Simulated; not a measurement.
**WSe2 (P6_3/mmc): G0W0 against the exchange fraction of its start**

Wanted: the sensitivity of G0W0 for WSe2 (P6_3/mmc) to the exact-exchange fraction.

Calculated with an electronic-structure code; G0W0 on a series of starts, plane waves, PAW.

Most raw output is cut from this account.

The database entry behind the starting cell differs from later determinations by our own check (a about 0.2 % long), so it need not match the best structure at ambient conditions.

In doubt: masses and optical values from hybrid runs of this build are listed as unsure, which bears on the screening that GW takes from such a start.

## (1) The structure

The structure is hexagonal, space group P6_3/mmc (No. 194). The conventional cell has a = 3.290 Å, b = 3.290 Å, c = 12.970 Å, α = 90.00°, β = 90.00°, γ = 120.00°. Nearest to W lie 6 Se at 2.53 Å. Nearest to Se lie 3 W at 2.53 Å. Farther neighbours and most contacts between anions are not listed.

The cell and positions come from the Crystallography Open Database and are kept as given unless a step says otherwise. Spin-orbit coupling is left out unless a step names it.

## (2) Start PBE

G0W0 replaces the xc potential by the self-energy, built once from these orbitals. Only a window of levels is corrected, while the sums run over the empty bands that the input names. This step takes PAW set soft_1 files.

This step: G0W0 on PBE, plane waves, PAW; PAW set soft_1.

Input file input.yaml:

```yaml
crystal:
  lattice:
    - [3.29, 0.0, 0.0]
    - [-1.645, 2.8492235785, 0.0]
    - [0.0, 0.0, 12.97]
  atoms:
    - { symbol: W, position: [0.3333333333, 0.6666666667, 0.25] }
    - { symbol: W, position: [0.6666666667, 0.3333333333, 0.75] }
    - { symbol: Se, position: [0.3333333333, 0.6666666667, 0.621] }
    - { symbol: Se, position: [0.6666666667, 0.3333333333, 0.121] }
    - { symbol: Se, position: [0.3333333333, 0.6666666667, 0.879] }
    - { symbol: Se, position: [0.6666666667, 0.3333333333, 0.379] }
kpoints:
  mp_grid: { grid: [6, 6, 2] }
hamiltonian:
  xc: pbe
  pseudopotentials: { kind: paw, paw: { folder: soft_1 } }
scf:
  occupations: { method: fixed }
gw:
  n_empty_bands: 507
  ecut_chi: 150.0
  qp_bands: [v2, c2]
  qp_kpoints: band_edges
  screening: { model: contour_deformation }
```

Started as:

```sh
dft run input.yaml --threads 3 --pin off --max-ram 92160MiB --backend cuda --events-out ev --progress --plain --runs-dir out --devices 1 --max-vram 13GiB
```

Run time: 49 s. Hardware: 1 × NVIDIA H100 80GB HBM3 (shared by 6 runs) with 3 threads of AMD EPYC 7R13 (Zen 3), shared host; peak memory 2.1 GiB; 81 s of CPU time.

This step gave:

```yaml
bands_summed: 553
rpa_eps_infinity_on_this_mesh_eigenvalues: 7.121, 15.30, 15.30
plane_waves_in_the_screening_matrix: 523
q_points_in_the_mesh: 72
g0w0_gap_on_the_mesh: 1.276 eV
k_of_the_valence_top: 0, 0, 0
k_of_the_conduction_bottom: 0.1667, 0.1667, 0
starting_gap_on_the_mesh: 0.9759 eV
z_at_the_valence_top: 0.7523
z_at_the_conduction_bottom: 0.7640
least_direct_g0w0_gap_on_the_computed_points: 1.944 eV
```

The gap on the mesh goes from 0.98 eV to 1.28 eV, a correction of +0.30 eV. Between the two edge states, bare exchange in place of the xc potential would open the gap by 4.34 eV, and correlation takes back 4.04 eV.

## (3) Start PBE with 10 % exact exchange

The share of exact exchange in the start is moved, to follow start and result together. These starts are built on PBE, whatever the semilocal base run was.

This step: G0W0 on PBE (exact-exchange fraction 0.1), plane waves, PAW; PAW set soft_1.

input.yaml, as its differences from that of step 2:

```diff
@@ -15,3 +15,3 @@
 hamiltonian:
-  xc: pbe
+  xc: { exchange: pbe, correlation: pbe, exx: { coeff: 0.1 } }
   pseudopotentials: { kind: paw, paw: { folder: soft_1 } }
```

Elapsed: 83 s, on 1 × NVIDIA H100 80GB HBM3 (shared by 6 runs) with 3 threads; peak memory 2.4 GiB; 1.8 min of CPU time.

This step gave:

```yaml
bands_summed: 553
rpa_eps_infinity_on_this_mesh_eigenvalues: 6.261, 12.85, 12.85
plane_waves_in_the_screening_matrix: 523
q_points_in_the_mesh: 72
g0w0_gap_on_the_mesh: 1.403 eV
k_of_the_valence_top: 0, 0, 0
k_of_the_conduction_bottom: 0.1667, 0.1667, 0
starting_gap_on_the_mesh: 1.413 eV
z_at_the_valence_top: 0.7711
z_at_the_conduction_bottom: 0.7814
least_direct_g0w0_gap_on_the_computed_points: 2.060 eV
```

Against the run with 6×6×2 mesh, 507 empty bands, screening to 150 eV, PAW set soft_1 files on PBE, the gap moves by +0.13 eV, while the start moved by +0.44 eV.

## (4) Start PBE with 20 % exact exchange

This step: G0W0 on PBE (exact-exchange fraction 0.2), plane waves, PAW; PAW set soft_1.

input.yaml, as its differences from that of step 3:

```diff
@@ -15,3 +15,3 @@
 hamiltonian:
-  xc: { exchange: pbe, correlation: pbe, exx: { coeff: 0.1 } }
+  xc: { exchange: pbe, correlation: pbe, exx: { coeff: 0.2 } }
   pseudopotentials: { kind: paw, paw: { folder: soft_1 } }
```

Elapsed: 99 s, on 1 × NVIDIA H100 80GB HBM3 (shared by 6 runs) with 3 threads; peak memory 2.4 GiB.

This step gave:

| Property | Result |
| --- | --- |
| bands summed | 553 |
| RPA ε∞ on this mesh (eigenvalues) | 5.632, 11.12, 11.12 |
| plane waves in the screening matrix | 523 |
| G0W0 gap on the mesh | 1.525 eV |
| k of the valence top | 0, 0, 0 |
| k of the conduction bottom | 0.1667, 0.1667, 0 |
| starting gap on the mesh | 1.864 eV |
| least direct G0W0 gap on the computed points | 2.164 eV |

Against the run with 6×6×2 mesh, 507 empty bands, screening to 150 eV, PAW set soft_1 files on PBE with 10 % exact exchange, the gap moves by +0.12 eV, while the start moved by +0.45 eV.

## (5) Start PBE with 60 % exact exchange

This step: G0W0 on PBE (exact-exchange fraction 0.6), plane waves, PAW; PAW set soft_1.

input.yaml, as its differences from that of step 4:

```diff
@@ -15,3 +15,3 @@
 hamiltonian:
-  xc: { exchange: pbe, correlation: pbe, exx: { coeff: 0.2 } }
+  xc: { exchange: pbe, correlation: pbe, exx: { coeff: 0.6 } }
   pseudopotentials: { kind: paw, paw: { folder: soft_1 } }
```

The job ended after 83 s (1 × NVIDIA H100 80GB HBM3 (shared by 6 runs) with 3 threads; peak memory 2.4 GiB).

Numbers from this step:

| Property | Result |
| --- | --- |
| bands summed | 553 |
| RPA ε∞ on this mesh (eigenvalues) | 4.188, 7.315, 7.315 |
| plane waves in the screening matrix | 523 |
| G0W0 gap on the mesh | 1.974 eV |
| k of the valence top | 0, 0, 0 |
| k of the conduction bottom | 0.1667, 0.1667, 0 |
| starting gap on the mesh | 3.792 eV |
| least direct G0W0 gap on the computed points | 2.503 eV |

Against the run with 6×6×2 mesh, 507 empty bands, screening to 150 eV, PAW set soft_1 files on PBE with 20 % exact exchange, the gap moves by +0.45 eV, while the start moved by +1.93 eV.

## (6) Start PBE with 75 % exact exchange

This step: G0W0 on PBE (exact-exchange fraction 0.75), plane waves, PAW; PAW set soft_1.

input.yaml, as its differences from that of step 5:

```diff
@@ -15,3 +15,3 @@
 hamiltonian:
-  xc: { exchange: pbe, correlation: pbe, exx: { coeff: 0.6 } }
+  xc: { exchange: pbe, correlation: pbe, exx: { coeff: 0.75 } }
   pseudopotentials: { kind: paw, paw: { folder: soft_1 } }
```

Run time: 96 s. Hardware: 1 × NVIDIA H100 80GB HBM3 (shared by 6 runs) with 3 threads; peak memory 2.4 GiB.

Numbers from this step:

| Property | Result |
| --- | --- |
| bands summed | 553 |
| RPA ε∞ on this mesh (eigenvalues) | 3.866, 6.510, 6.510 |
| plane waves in the screening matrix | 523 |
| G0W0 gap on the mesh | 2.132 eV |
| k of the valence top | 0, 0, 0 |
| k of the conduction bottom | 0.1667, 0.1667, 0 |
| starting gap on the mesh | 4.562 eV |
| least direct G0W0 gap on the computed points | 2.605 eV |

Against the run with 6×6×2 mesh, 507 empty bands, screening to 150 eV, PAW set soft_1 files on PBE with 60 % exact exchange, the gap moves by +0.16 eV, while the start moved by +0.77 eV.

## (7) Start PBE with 90 % exact exchange

This step: G0W0 on PBE (exact-exchange fraction 0.9), plane waves, PAW; PAW set soft_1.

input.yaml, as its differences from that of step 6:

```diff
@@ -15,3 +15,3 @@
 hamiltonian:
-  xc: { exchange: pbe, correlation: pbe, exx: { coeff: 0.75 } }
+  xc: { exchange: pbe, correlation: pbe, exx: { coeff: 0.9 } }
   pseudopotentials: { kind: paw, paw: { folder: soft_1 } }
```

Wall time 97 s (1 × NVIDIA H100 80GB HBM3 (shared by 6 runs) with 3 threads); peak memory 2.4 GiB.

This step gave:

| Item | Value |
| --- | --- |
| bands summed | 553 |
| RPA ε∞ on this mesh (eigenvalues) | 3.606, 5.877, 5.877 |
| plane waves in the screening matrix | 523 |
| G0W0 gap on the mesh | 2.286 eV |
| k of the valence top | 0, 0, 0 |
| k of the conduction bottom | 0.1667, 0.1667, 0 |
| starting gap on the mesh | 5.355 eV |
| least direct G0W0 gap on the computed points | 2.696 eV |

Against the run with 6×6×2 mesh, 507 empty bands, screening to 150 eV, PAW set soft_1 files on PBE with 75 % exact exchange, the gap moves by +0.15 eV, while the start moved by +0.79 eV.

## (8) Start Hartree-Fock

This step: G0W0 on Hartree-Fock, plane waves, PAW; PAW set soft_1.

input.yaml, as its differences from that of step 7:

```diff
@@ -15,3 +15,3 @@
 hamiltonian:
-  xc: { exchange: pbe, correlation: pbe, exx: { coeff: 0.9 } }
+  xc: hf
   pseudopotentials: { kind: paw, paw: { folder: soft_1 } }
```

The job ended after 96 s (1 × NVIDIA H100 80GB HBM3 (shared by 6 runs) with 3 threads; peak memory 2.4 GiB; 2 min of CPU time).

Numbers from this step:

- bands summed: 553
- RPA ε∞ on this mesh (eigenvalues): 3.412, 5.462, 5.462
- plane waves in the screening matrix: 523
- G0W0 gap on the mesh: 2.387 eV
- k of the valence top: 0, 0, 0
- k of the conduction bottom: 0.1667, 0.1667, 0
- starting gap on the mesh: 5.959 eV
- least direct G0W0 gap on the computed points: 2.734 eV

Against the run with 6×6×2 mesh, 507 empty bands, screening to 150 eV, PAW set soft_1 files on PBE with 90 % exact exchange, the gap moves by +0.10 eV, while the start moved by +0.60 eV.

## (9) The series

All with 6×6×2 mesh, 507 empty bands, screening to 150 eV, PAW set soft_1 files. The hybrids mix exact exchange into PBE; the row at zero is PBE, and that at one is Hartree-Fock, without correlation. Times are wall times on 1 × NVIDIA H100 80GB HBM3 (shared by 6 runs) with 3 threads of AMD EPYC 7R13 (Zen 3), shared host, good to a factor of about two.

```tsv
exact-exchange fraction	starting gap (eV)	G0W0 gap (eV)	shift (eV)	mean RPA ε∞	time
0	0.98	1.28	+0.30	12.57	49 s
0.1	1.41	1.40	−0.01	10.66	83 s
0.2	1.86	1.52	−0.34	9.29	99 s
0.6	3.79	1.97	−1.82	6.27	83 s
0.75	4.56	2.13	−2.43	5.63	96 s
0.9	5.36	2.29	−3.07	5.12	97 s
1	5.96	2.39	−3.57	4.78	96 s
```

How the two edges are built up, in eV (the quasiparticle level is the starting level plus Σx plus Σc less Vxc):

```tsv
run	edge	start	Σx	Σc	Vxc	Z	QP
PBE	valence top	12.58	-19.39	0.37	-18.76	0.75	12.32
PBE	conduction bottom	13.55	-13.07	-3.67	-16.79	0.76	13.60
Hartree-Fock	valence top	11.26	-19.35	0.59	-19.30	0.86	11.81
Hartree-Fock	conduction bottom	17.24	-12.21	-3.07	-12.24	0.87	14.20
```

For a hybrid start, Vxc holds its share of exact exchange. Where G0W0 reorders the edges (Hartree-Fock), the two states listed lie further apart at the start than the starting gap.

## (10) Results

| Item | Value |
| --- | --- |
| PBE | start 0.98 eV, G0W0 1.28 eV |
| PBE with 10 % exact exchange | start 1.41 eV, G0W0 1.40 eV |
| PBE with 20 % exact exchange | start 1.86 eV, G0W0 1.52 eV |
| PBE with 60 % exact exchange | start 3.79 eV, G0W0 1.97 eV |
| PBE with 75 % exact exchange | start 4.56 eV, G0W0 2.13 eV |
| PBE with 90 % exact exchange | start 5.36 eV, G0W0 2.29 eV |
| Hartree-Fock | start 5.96 eV, G0W0 2.39 eV |
| known limits | not at the basis limit; no spin-orbit coupling; coarse k mesh |

**Reading.** From 0 to 1 the starting gap changes by +4.98 eV and the G0W0 gap by +1.11 eV, while the mean ε∞ goes from 12.57 to 4.78. The correction changes sign near 0.10, where start and G0W0 agree at about 1.40 eV; one over ε∞ there is 0.09. Bands and cutoff are finite, so the gap is not at the basis limit. The miss can reach some tenths of an eV and take either sign; the mesh is an error of its own. The 6×6×2 mesh is coarse for this cell (its supercell is 20 Å along the shortest edge). The RPA ε∞ on it, from the PBE start, is 7.12 and 15.30; such meshes misread the long-range screening, most where the gap is narrow. The program warns that the mesh is coarse for exact exchange, which bears on the hybrid start's gap. The many-body steps are scalar-relativistic: spin-orbit coupling is not in them.

[Paths, hosts, dates, memory and timing lines, banners, echoed tables and standing remarks are left out of the program output.]

[Logs are printed without paths, hosts, clocks, repeated set-up lines and the standing remarks that a program may print on its own settings, such as how far it seeks lower states.]

[Runs of the session that timed out or met a known fault of the program may be left out.]

[Cells called generated may have been cut or substituted from an entry of the Crystallography Open Database or the Materials Project.]

[Hosts, paths, dates, database ids (printed as entryN), source tags and the programs' standing remarks are cut or masked in the printed files.]
